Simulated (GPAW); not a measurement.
# Cost against accuracy in the optics of AlN

How far do the settings move the optical read-outs of AlN? The cell comes from an older database entry, whose edges can differ from later determinations, mostly by under a per cent.

Main program and level: GPAW 26.7.0; DFT, LDA, plane-wave PAW (GPAW data sets), scalar-relativistic, RPA, optical limit.

The database entry behind the starting cell differs from later determinations by our own check (inner coordinate u about 0.002 short), so it need not match the best structure at ambient conditions.

### 1. The starting structure

It takes space group P6_3mc (No. 186, hexagonal). The conventional cell has a = 3.113 Å, b = 3.113 Å, c = 4.981 Å, α = 90.00°, β = 90.00°, γ = 120.00°. Al has 4 N at 1.89 Å nearest. Nearest to N lie 4 Al at 1.89 Å. Farther neighbours and most contacts between anions are not listed.

Coordinates:

```xyz
4
Lattice="3.1130 0.0000 0.0000 -1.5565 2.6959 0.0000 0.0000 0.0000 4.9810" Properties=species:S:1:pos:R:3 pbc="T T T"
Al    1.5565    0.8986    2.4905
Al    0.0000    1.7973    0.0000
N     1.5565    0.8986    4.3833
N     0.0000    1.7973    1.8928
```

### 2. Bands for the response

At the fixed density, many empty bands are solved on the mesh of the response, since the spectrum sums over them.

This step: DFT, LDA, plane-wave PAW (GPAW data sets), scalar-relativistic, bands at fixed density (GPAW 26.7.0).

File nscf.py:

```python
from ase.dft.bandgap import bandgap
from gpaw import GPAW, FermiDirac

calc = GPAW('gs.gpw').fixed_density(kpts={'size': (12, 12, 6), 'gamma': True}, nbands=47, convergence={'bands': 41},
                                    occupations=FermiDirac(0.001), txt='nscf.txt')
print('gap (eV)', bandgap(calc, output=None)[0])
print('direct gap (eV)', bandgap(calc, direct=True, output=None)[0])
print('top band over the Fermi level (eV)', min(calc.get_eigenvalues(kpt=k)[40] for k in range(len(calc.get_ibz_k_points()))) - calc.get_fermi_level())
calc.write('full.gpw', mode='all')
```

Launch:

```
OMP_NUM_THREADS=1 python nscf.py
```

Numbers of over 12 decimals in the logs are rounded to 6 here.

What it wrote:

```text
Diagonalizing LCAO Hamiltonian
Converting LCAO to pw mode
convergence criteria:
- Maximum integral of absolute [eigenst]ate change: 4e-08 eV^2 / valence electron
maximum number of iterations: 150

SCF iterations
|iter     |      energy | eigst |  dens |
|iter:   1||             | +3.70 |       |
|iter:   2||             | +2.46 |       |
|iter:   3||             | +1.46 |       |
[...]
|iter:  12||             | -7.02 |       |
|iter:  13||             | -7.40 |       |
|iter:  14||             | -7.80c|       |
SCF steps: 14
  __  _  _
 | _ |_)|_||  |
 |__||  | ||/\| - 26.7.0

Versions:
  Python: 3.12.14
  ASE:    3.29.0
  Numpy:  2.5.5
  Scipy:  1.18.1
  Libxc:  7.0.0

Input parameters:
  mode=PW(ecut=500.0),
  convergence={'bands': 41},
  gpts=array([18, 18, 27]),
  kpts=MonkhorstPack(size=(12, 12, 6), gamma=True),
  maxiter=150,
  nbands=47,
  occupations=Occupations(name='fermi-dirac', width=0.001, fixmagmom=False),
  parallel={},
  xc=XC(name='LDA')

--- standard output ---
gap (eV) 4.179112
direct gap (eV) 4.179112
top band over the Fermi level (eV) 38.638553
```

Run time: 2.3 min. Hardware: 1 thread of Arm Neoverse V1, shared host; peak memory 0.25 GiB.

Numbers from this step:

```
gap on the k-mesh      : 4.179 eV
direct gap on the mesh : 4.179 eV
```

### 3. Dielectric function, RPA

Local fields let the induced charge screen the field inside the cell, which as a rule lowers ε, most along directions where the density is uneven.

This step: DFT, LDA, plane-wave PAW (GPAW data sets), scalar-relativistic, RPA, optical limit (GPAW 26.7.0).

File df.py:

```python
from gpaw.response.df import DielectricFunction

df = DielectricFunction('full.gpw', frequencies={'type': 'nonlinear', 'domega0': 0.03, 'omega2': 8},
                        ecut=50,
                        eta=0.15,
                        nbands=41,
                        txt='df.txt')
for direction in ['x', 'z']:
    df.get_dielectric_function(xc='RPA', direction=direction, filename=f'df_{direction}.csv')
```

Launch:

```
OMP_NUM_THREADS=1 python df.py
```

What it wrote:

```text
Using integrator: PointIntegrator
NonLinearFrequencyDescriptor(from 0.000 to 61.537 eV, 491 points)
Nonperiodic BCs:  [False False False]
Using integrator: PointIntegrator
NonLinearFrequencyDescriptor(from 0.000 to 61.537 eV, 491 points)
Nonperiodic BCs:  [False False False]

Calculating chi0 body with:
    Ground state adapter containing:
    Number of spins: 1
    Number of kpoints: 864
    Number of irreducible kpoints: 100
    Number of completely occupied states: 8
    Number of partially occupied states: 8

    Linear response parametrization:
    q_c: [0.0, 0.0, 0.0]
[...]
Calculating chi0 optical extensions with:
    Ground state adapter containing:
    Number of spins: 1
    Number of kpoints: 864
    Number of irreducible kpoints: 100
    Number of completely occupied states: 8
    Number of partially occupied states: 8

    Linear response parametrization:
    Number of frequency points: 491
    Planewave cutoff: 50.0
    Number of bands: 41
    Number of planewaves: 35
    Broadening (eta): 0.15
Integrating chi0 head and wings.

Symmetries of q_c:
    Direct symmetries (Uq -> q): 6
    Indirect symmetries (TUq -> q): 6
In total 12 allowed symmetries.

100 groups of equivalent kpoints. 88.425926% reduction.

Integral kind: spectral function wings
```

Run time: 15 s. Hardware: 1 thread; peak memory 0.23 GiB.

Numbers from this step:

| Quantity | Value |
| --- | --- |
| electronic dielectric constant ε∞, mean over x, y and z (by symmetry where fewer were run) | 4.426 |
| main peak of Im epsilon, first axis | 7.800 eV |

The Im ε has structure finer than the step of the table below, so its rows give means over 0.5 eV, whole bins alone (the curve runs from 0 to 14.0 eV). Peaks (eV: height): E ∥ x 7.79: 8.50, 8.45: 6.95, 12.34: 4.63; E ∥ z 6.82: 9.02, 9.35: 5.97, 12.10: 4.91.

Values under the direct gap are tails of Lorentzian lines. Table of Im ε by photon energy; means over each step:

| photon energy (eV) | E ∥ x | E ∥ z |
| --- | --- | --- |
| 0.5 | 0.00723 | 0.00836 |
| 1.0 | 0.0149 | 0.0173 |
| 1.5 | 0.0236 | 0.0275 |
| 2.0 | 0.0339 | 0.0398 |
| 2.5 | 0.0473 | 0.0562 |
| 3.0 | 0.0661 | 0.0803 |
| 3.5 | 0.0971 | 0.124 |
| 4.0 | 0.183 | 0.295 |
| 4.5 | 0.473 | 0.774 |
| 5.0 | 1.07 | 0.941 |
| 5.5 | 1.41 | 1.98 |
| 6.0 | 2.82 | 4.42 |
| 6.5 | 4.72 | 7.64 |
| 7.0 | 6.23 | 8.48 |
| 7.5 | 7.52 | 6.86 |
| 8.0 | 7.19 | 4.83 |
| 8.5 | 6.29 | 3.67 |
| 9.0 | 4.57 | 4.00 |
| 9.5 | 4.02 | 5.39 |
| 10.0 | 3.80 | 4.69 |
| 10.5 | 3.96 | 4.03 |
| 11.0 | 3.75 | 3.16 |
| 11.5 | 3.89 | 4.19 |
| 12.0 | 4.12 | 4.78 |
| 12.5 | 4.35 | 4.07 |
| 13.0 | 4.07 | 4.00 |
| 13.5 | 3.43 | 2.99 |

### 4. Scissors of 0.4 eV

A scissors shift moves all empty bands up rigidly, as a cheap stand-in for the quasiparticle correction.

Edit df.py of step 3 so:

```diff
@@ -6,2 +6,3 @@
                         nbands=41,
+                        eshift=0.4,
                         txt='df.txt')
```

Launch:

```
OMP_NUM_THREADS=1 python df.py
```

What it wrote:

```text
Using integrator: PointIntegrator
NonLinearFrequencyDescriptor(from 0.000 to 61.537 eV, 491 points)
Nonperiodic BCs:  [False False False]
Using integrator: PointIntegrator
NonLinearFrequencyDescriptor(from 0.000 to 61.537 eV, 491 points)
Nonperiodic BCs:  [False False False]

Calculating chi0 body with:
    Ground state adapter containing:
    Number of spins: 1
    Number of kpoints: 864
    Number of irreducible kpoints: 100
    Number of completely occupied states: 8
    Number of partially occupied states: 8

    Linear response parametrization:
    q_c: [0.0, 0.0, 0.0]
[...]
Calculating chi0 optical extensions with:
    Ground state adapter containing:
    Number of spins: 1
    Number of kpoints: 864
    Number of irreducible kpoints: 100
    Number of completely occupied states: 8
    Number of partially occupied states: 8

    Linear response parametrization:
    Number of frequency points: 491
    Planewave cutoff: 50.0
    Number of bands: 41
    Number of planewaves: 35
    Broadening (eta): 0.15
Integrating chi0 head and wings.

Symmetries of q_c:
    Direct symmetries (Uq -> q): 6
    Indirect symmetries (TUq -> q): 6
In total 12 allowed symmetries.

100 groups of equivalent kpoints. 88.425926% reduction.

Integral kind: spectral function wings
```

Run time: 16 s. Hardware: 1 thread; peak memory 0.23 GiB.

Read-outs, printed or worked out from the files:

* electronic dielectric constant ε∞, mean over x, y and z (by symmetry where fewer were run): 4.279
* main peak of Im epsilon, first axis: 8.206 eV

The runs together, line E ∥ x. The Im ε, E ∥ x by photon energy; read off at these points:

| photon energy (eV) | base run | scissors of 0.4 eV |
| --- | --- | --- |
| 0.00 | 0 | 0 |
| 0.50 | 0.00722 | 0.00617 |
| 1.00 | 0.0149 | 0.0127 |
| 1.50 | 0.0235 | 0.0198 |
| 2.00 | 0.0338 | 0.0283 |
| 2.50 | 0.0471 | 0.0386 |
| 3.00 | 0.0656 | 0.0524 |
| 3.50 | 0.0957 | 0.0723 |
| 4.00 | 0.168 | 0.106 |
| 4.50 | 0.417 | 0.206 |
| 5.00 | 0.928 | 0.491 |
| 5.50 | 1.24 | 1.10 |
| 6.00 | 3.08 | 1.36 |
| 6.50 | 4.68 | 3.05 |
| 7.00 | 6.29 | 5.50 |
| 7.50 | 7.68 | 6.48 |
| 7.79 | 8.50 | 6.99 |
| 8.00 | 7.14 | 8.05 |
| 8.21 | 5.92 | 8.52 |
| 8.50 | 6.87 | 6.26 |
| 9.00 | 4.45 | 6.15 |
| 9.50 | 3.96 | 4.10 |
| 10.00 | 3.76 | 3.92 |
| 10.50 | 3.83 | 3.76 |
| 10.74 | 4.46 | 3.64 |
| 11.00 | 3.57 | 4.19 |
| 11.50 | 3.86 | 3.44 |
| 12.00 | 4.02 | 4.00 |
| 12.34 | 4.63 | 3.99 |
| 12.50 | 4.45 | 4.18 |
| 13.00 | 4.31 | 4.14 |
| 13.50 | 3.51 | 4.08 |

ε∞ goes from 4.43 to 4.28 and the main peak goes from 7.80 to 8.21 eV, at about the same cost with the bands' step included (this step alone took 16 s, against 15 s).

The most distinct maxima of the Im ε, E ∥ x (base run) lie at 7.79, 8.45 and 12.34 eV, the highest at 7.79 eV. 

### 5. Scissors of 0.8 eV

The gap is opened by hand; the transitions move up and the static response falls.

Edit df.py of step 4 so:

```diff
@@ -6,3 +6,3 @@
                         nbands=41,
-                        eshift=0.4,
+                        eshift=0.8,
                         txt='df.txt')
```

Launch:

```
OMP_NUM_THREADS=1 python df.py
```

What it wrote:

```text
Using integrator: PointIntegrator
NonLinearFrequencyDescriptor(from 0.000 to 61.537 eV, 491 points)
Nonperiodic BCs:  [False False False]
Using integrator: PointIntegrator
NonLinearFrequencyDescriptor(from 0.000 to 61.537 eV, 491 points)
Nonperiodic BCs:  [False False False]

Calculating chi0 body with:
    Ground state adapter containing:
    Number of spins: 1
    Number of kpoints: 864
    Number of irreducible kpoints: 100
    Number of completely occupied states: 8
    Number of partially occupied states: 8

    Linear response parametrization:
    q_c: [0.0, 0.0, 0.0]
[...]
Calculating chi0 optical extensions with:
    Ground state adapter containing:
    Number of spins: 1
    Number of kpoints: 864
    Number of irreducible kpoints: 100
    Number of completely occupied states: 8
    Number of partially occupied states: 8

    Linear response parametrization:
    Number of frequency points: 491
    Planewave cutoff: 50.0
    Number of bands: 41
    Number of planewaves: 35
    Broadening (eta): 0.15
Integrating chi0 head and wings.

Symmetries of q_c:
    Direct symmetries (Uq -> q): 6
    Indirect symmetries (TUq -> q): 6
In total 12 allowed symmetries.

100 groups of equivalent kpoints. 88.425926% reduction.

Integral kind: spectral function wings
```

Wall time 16 s (1 thread); peak memory 0.23 GiB.

Numbers from this step:

| Item | Value |
| --- | --- |
| electronic dielectric constant ε∞, mean over x, y and z (by symmetry where fewer were run) | 4.146 |
| main peak of Im epsilon, first axis | 8.601 eV |

The runs together, line E ∥ x. Im ε, E ∥ x against photon energy; read off at these points:

| photon energy (eV) | base run | scissors of 0.8 eV |
| --- | --- | --- |
| 0.00 | 0 | 0 |
| 0.50 | 0.00722 | 0.00532 |
| 1.00 | 0.0149 | 0.0109 |
| 1.50 | 0.0235 | 0.0170 |
| 2.00 | 0.0338 | 0.0240 |
| 2.50 | 0.0471 | 0.0324 |
| 3.00 | 0.0656 | 0.0430 |
| 3.50 | 0.0957 | 0.0575 |
| 4.00 | 0.168 | 0.0791 |
| 4.50 | 0.417 | 0.118 |
| 5.00 | 0.928 | 0.269 |
| 5.50 | 1.24 | 0.682 |
| 6.00 | 3.08 | 1.46 |
| 6.50 | 4.68 | 1.62 |
| 7.00 | 6.29 | 3.11 |
| 7.50 | 7.68 | 5.96 |
| 7.79 | 8.50 | 6.28 |
| 8.00 | 7.14 | 6.44 |
| 8.50 | 6.87 | 8.32 |
| 8.58 | 6.36 | 8.49 |
| 9.00 | 4.45 | 5.96 |
| 9.50 | 3.96 | 5.47 |
| 10.00 | 3.76 | 4.09 |
| 10.50 | 3.83 | 3.99 |
| 10.74 | 4.46 | 3.76 |
| 11.00 | 3.57 | 3.74 |
| 11.50 | 3.86 | 4.46 |
| 12.00 | 4.02 | 3.54 |
| 12.34 | 4.63 | 3.91 |
| 12.50 | 4.45 | 4.06 |
| 13.00 | 4.31 | 4.41 |
| 13.50 | 3.51 | 3.98 |

ε∞ goes from 4.43 to 4.15 and the main peak goes from 7.80 to 8.60 eV, at about the same cost with the bands' step included (this step alone took 16 s, against 15 s).

### 6. Scissors of 1.2 eV

Edit df.py of step 5 so:

```diff
@@ -6,3 +6,3 @@
                         nbands=41,
-                        eshift=0.8,
+                        eshift=1.2,
                         txt='df.txt')
```

Launch:

```
OMP_NUM_THREADS=1 python df.py
```

What it wrote:

```text
Using integrator: PointIntegrator
NonLinearFrequencyDescriptor(from 0.000 to 61.537 eV, 491 points)
Nonperiodic BCs:  [False False False]
Using integrator: PointIntegrator
NonLinearFrequencyDescriptor(from 0.000 to 61.537 eV, 491 points)
Nonperiodic BCs:  [False False False]

Calculating chi0 body with:
    Ground state adapter containing:
    Number of spins: 1
    Number of kpoints: 864
    Number of irreducible kpoints: 100
    Number of completely occupied states: 8
    Number of partially occupied states: 8

    Linear response parametrization:
    q_c: [0.0, 0.0, 0.0]
[...]
Calculating chi0 optical extensions with:
    Ground state adapter containing:
    Number of spins: 1
    Number of kpoints: 864
    Number of irreducible kpoints: 100
    Number of completely occupied states: 8
    Number of partially occupied states: 8

    Linear response parametrization:
    Number of frequency points: 491
    Planewave cutoff: 50.0
    Number of bands: 41
    Number of planewaves: 35
    Broadening (eta): 0.15
Integrating chi0 head and wings.

Symmetries of q_c:
    Direct symmetries (Uq -> q): 6
    Indirect symmetries (TUq -> q): 6
In total 12 allowed symmetries.

100 groups of equivalent kpoints. 88.425926% reduction.

Integral kind: spectral function wings
```

Run time: 16 s. Hardware: 1 thread; peak memory 0.23 GiB.

Read-outs, printed or worked out from the files:

- electronic dielectric constant ε∞, mean over x, y and z (by symmetry where fewer were run): 4.023
- main peak of Im epsilon, first axis: 9.003 eV

The runs together, line E ∥ x. The Im ε, E ∥ x by photon energy; read off at these points:

| photon energy (eV) | base run | scissors of 1.2 eV |
| --- | --- | --- |
| 0.00 | 0 | 0 |
| 0.50 | 0.00722 | 0.00463 |
| 1.00 | 0.0149 | 0.00944 |
| 1.50 | 0.0235 | 0.0147 |
| 2.00 | 0.0338 | 0.0206 |
| 2.50 | 0.0471 | 0.0275 |
| 3.00 | 0.0656 | 0.0360 |
| 3.50 | 0.0957 | 0.0471 |
| 4.00 | 0.168 | 0.0624 |
| 4.50 | 0.417 | 0.0861 |
| 5.00 | 0.928 | 0.132 |
| 5.50 | 1.24 | 0.365 |
| 6.00 | 3.08 | 0.905 |
| 6.50 | 4.68 | 1.52 |
| 7.00 | 6.29 | 2.11 |
| 7.50 | 7.68 | 3.47 |
| 7.79 | 8.50 | 5.44 |
| 8.00 | 7.14 | 5.95 |
| 8.50 | 6.87 | 6.52 |
| 9.00 | 4.45 | 8.47 |
| 9.50 | 3.96 | 6.24 |
| 10.00 | 3.76 | 5.27 |
| 10.50 | 3.83 | 4.17 |
| 10.74 | 4.46 | 3.94 |
| 11.00 | 3.57 | 3.94 |
| 11.50 | 3.86 | 3.68 |
| 12.00 | 4.02 | 4.30 |
| 12.34 | 4.63 | 3.45 |
| 12.50 | 4.45 | 3.75 |
| 13.00 | 4.31 | 4.01 |
| 13.50 | 3.51 | 4.60 |

ε∞ goes from 4.43 to 4.02 and the main peak goes from 7.80 to 9.00 eV, at about the same cost with the bands' step included (this step alone took 16 s, against 15 s).

The most distinct maxima of the Im ε, E ∥ x (base run) lie at 7.79, 8.45 and 12.34 eV, the highest at 7.79 eV. 

[end of part 1 of 2]

[Machine, clock and banner lines and Python warnings are left out of the logs.]

[Logs are printed without paths, hosts, clocks, repeated set-up lines and the standing remarks that a program may print on its own settings, such as how far it seeks lower states.]

[Hosts, paths, dates, database ids (printed as entryN), source tags and the programs' standing remarks are cut or masked in the printed files.]
